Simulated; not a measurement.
# Magnetic state of EuAs3 from several starts, part 2 of 2

Wanted: the moments of EuAs3 and the energy of each order that was tried.

Plane-wave spin-polarised DFT; first run at PBEsol with U = 6 eV on Eu f; each input names its own settings.

So far, largest site moment (μB): step 2 (start 1: ferro ++) 6.88; step 3 (order 2, typed as antiferro +−) 6.89; step 4 (run 3 (antiferro q=(0,0,1/2) +−+−)) 6.89; step 5 (start 4: antiferro q=(0,1/2,0) +−−+) 6.89.

## 6. Order 5, typed as antiferro q=(1/2,1/2,0) +−−+

Level of this step: PBEsol with U = 6 eV on Eu f; plane-wave spin-polarised DFT, collinear, default PAW files, self-consistent single point.

The density is converged from the given moments; the state reached depends on that start.

The cell is doubled to 16 atoms to hold this order.

This run holds the same structure in another cell (a 6.054 → 12.108 Å, b 12.108 → 9.393 Å, α 107.0 → 112.1°, γ 78.2 → 39.1°).

Input file input.yaml:

```yaml
crystal:
  lattice:
    - [9.393094276, -7.6398876, 0.0]
    - [9.393094276, 0.0, 0.0]
    - [-2.1688844478, 0.0, 5.3389780842]
  atoms:
    - { symbol: Eu, position: [0.0, 0.83491374, 0.66853574], spin: 7.0 }
    - { symbol: Eu, position: [0.5, 0.83491374, 0.66853574], spin: -7.0 }
    - { symbol: Eu, position: [0.0, 0.16508626, 0.33146426], spin: -7.0 }
    - { symbol: Eu, position: [0.5, 0.16508626, 0.33146426], spin: 7.0 }
    - { symbol: As, position: [0.0, 0.50797848, 0.2203646] }
    - { symbol: As, position: [0.5, 0.50797848, 0.2203646] }
    - { symbol: As, position: [0.0, 0.49202152, 0.7796354] }
    - { symbol: As, position: [0.5, 0.49202152, 0.7796354] }
    - { symbol: As, position: [0.27230411, 0.08973435, 0.1987683] }
    - { symbol: As, position: [0.77230411, 0.08973435, 0.1987683] }
    - { symbol: As, position: [0.72769589, 0.63434257, 0.1987683] }
    - { symbol: As, position: [0.22769589, 0.63434257, 0.1987683] }
    - { symbol: As, position: [0.72769589, 0.91026565, 0.8012317] }
    - { symbol: As, position: [0.22769589, 0.91026565, 0.8012317] }
    - { symbol: As, position: [0.27230411, 0.36565743, 0.8012317] }
    - { symbol: As, position: [0.77230411, 0.36565743, 0.8012317] }
magnetization:
  spin_polarized: true
kpoints:
  mp_grid: { grid: [3, 6, 6] }
hamiltonian:
  xc: pbesol
  hubbard:
    sites: [{ species: Eu, l: f, u_eff: 6.0 }]
    projectors: ortho-atomic
scf:
  occupations: { method: fermi_dirac, width: 0.05 }
  lower_state_search: "off"
checkpoint:
  write: ground.run
  compress: false
  write_wavefunctions: false
  write_every: 100000
```

On the command line:

```
> dft run input.yaml --threads 4 --pin off --max-ram 8192MiB --backend cpu --events-out ev --progress --plain --runs-dir out
```

Numbers of over 12 decimals in the logs are rounded to 6 here.

Log:

```text
[...]
Crystal: 16 atoms, lattice volume = 383.137 Å³
Basis set: ecut = 420 eV, 7483 PW (Γ)
Bands: 166, of which v1, the nominal top of the filled ones, is band 124 counted from 1 (123 counted from 0)
Symmetry: 4 space group operations
[...]
k-points: 40 of 108
[...]
Starting moments: Σ|m| = 28 μB on 4 of 16 sites
[...]
Free energy (F): -92422.877373 eV
[...]
Internal energy: -92422.856003 eV  (E = F + TS)
E sigma→0 (E₀):  -92422.866688 eV
Entropy (-TS):   -0.021370 eV (-1.336 meV/atom)
Fermi energy:    11.089365 eV
[...]
Occupation matrices written to <dir>
[key lines of the parts left out:]
SCF converged after 14 iterations
Magnetization: -0.0000 μB (124.0000 up, 124.0000 down)
```

The job ended after 97 s (4 threads of Intel Xeon at 2.60GHz (Ice Lake), shared host; peak memory 4.7 GiB; 6.4 min of CPU time).

The run ends antiferromagnetic, with moments up to 6.89 μB, 0.235 meV an atom below the first run in free energy.

## 7. Start 6: antiferro q=(1/2,1/2,0) +−+−

This order needs a doubled cell of 16 atoms.

Edit input.yaml of step 6 so:

```diff
@@ -8,4 +8,4 @@
     - { symbol: Eu, position: [0.5, 0.83491374, 0.66853574], spin: -7.0 }
-    - { symbol: Eu, position: [0.0, 0.16508626, 0.33146426], spin: -7.0 }
-    - { symbol: Eu, position: [0.5, 0.16508626, 0.33146426], spin: 7.0 }
+    - { symbol: Eu, position: [0.0, 0.16508626, 0.33146426], spin: 7.0 }
+    - { symbol: Eu, position: [0.5, 0.16508626, 0.33146426], spin: -7.0 }
     - { symbol: As, position: [0.0, 0.50797848, 0.2203646] }
```

Log:

```text
[...]
Crystal: 16 atoms, lattice volume = 383.137 Å³
Basis set: ecut = 420 eV, 7483 PW (Γ)
Bands: 166, of which v1, the nominal top of the filled ones, is band 124 counted from 1 (123 counted from 0)
Symmetry: 4 space group operations
[...]
k-points: 40 of 108
[...]
Starting moments: Σ|m| = 28 μB on 4 of 16 sites
[...]
Free energy (F): -92422.887718 eV
[...]
Internal energy: -92422.866047 eV  (E = F + TS)
E sigma→0 (E₀):  -92422.876882 eV
Entropy (-TS):   -0.021671 eV (-1.354 meV/atom)
Fermi energy:    11.092841 eV
[...]
Occupation matrices written to <dir>
[key lines of the parts left out:]
SCF converged after 15 iterations
Magnetization: 0.0000 μB (124.0000 up, 124.0000 down)
```

Elapsed: 96 s, on 4 threads; peak memory 4.7 GiB.

The run ends antiferromagnetic, with moments up to 6.89 μB, 0.881 meV an atom below the first run in free energy.

## 8. Ranking

Lowest of the starts tried; no proof of the ground state. Ranking, by row:

| typed order | final state | order kept | energy over the lowest (meV an atom) | energy (meV a magnetic atom) | largest moment (μB) | net moment (μB a cell) | atoms |
| --- | --- | --- | --- | --- | --- | --- | --- |
| antiferro q=(1/2,1/2,0) +-+- | antiferromagnetic | yes | 0 | 0 | 6.893 | 0 | 16 |
| antiferro q=(0,1/2,0) +--+ | antiferromagnetic | yes | 0.427 | 1.707 | 6.888 | 0 | 16 |
| antiferro q=(1/2,1/2,0) +--+ | antiferromagnetic | yes | 0.647 | 2.586 | 6.886 | 0 | 16 |
| antiferro q=(0,0,1/2) +-+- | antiferromagnetic | yes | 0.859 | 3.435 | 6.886 | 0 | 16 |
| ferro ++ | ferromagnetic | yes | 0.881 | 3.525 | 6.882 | 14 | 8 |
| antiferro +- | antiferromagnetic | yes | 1.076 | 4.305 | 6.886 | 0 | 8 |

## 9. Results

```yaml
lowest_state_found: antiferromagnetic (typed antiferro q=(1/2,1/2,0) +−+−)
largest_site_moment_in_that_state: 6.89 μB
net_moment_a_cell_in_that_state: 0 μB
next_state: antiferromagnetic, 1.71 meV a magnetic atom higher
```

**Reading.** Of the runs that finished, the antiferromagnetic state from the start «antiferro q=(1/2,1/2,0) +−+−» lies lowest, with moments up to 6.89 μB, 1.7 meV a magnetic atom below the next, another antiferromagnetic state. The two lowest states lie so close that the mesh, the functional or spin–orbit coupling could swap them. The moments on Eu change by no more than 1 % between the orders, so they keep their size.

What this leaves open: Only free energies at a smearing of 0.05 eV are compared; with states at the Fermi level the differences shift at zero width. Only 6 distinct collinear end states were compared; further patterns, canted and longer-period orders are not in the ranking. The cell is a computed entry of a database, at its computed volume; whether it is the phase that this substance takes at low temperature was not checked, so the results belong to this structure alone. The program's own search for lower states was off in the run that this rests on. The 4f shell is half filled, so it carries no orbital moment to first order.

[Logs and program files are shortened in this print: banners, set-up blocks, solver, clock and traceback lines can be left out without a mark of their own.]

[Logs are printed without paths, hosts, clocks, repeated set-up lines and the standing remarks that a program may print on its own settings, such as how far it seeks lower states.]

[Hosts, paths, dates, database ids (printed as entryN), source tags and the programs' standing remarks are cut or masked in the printed files.]

[Where a cell is said to come from a database of computed structures, the database is the Materials Project.]
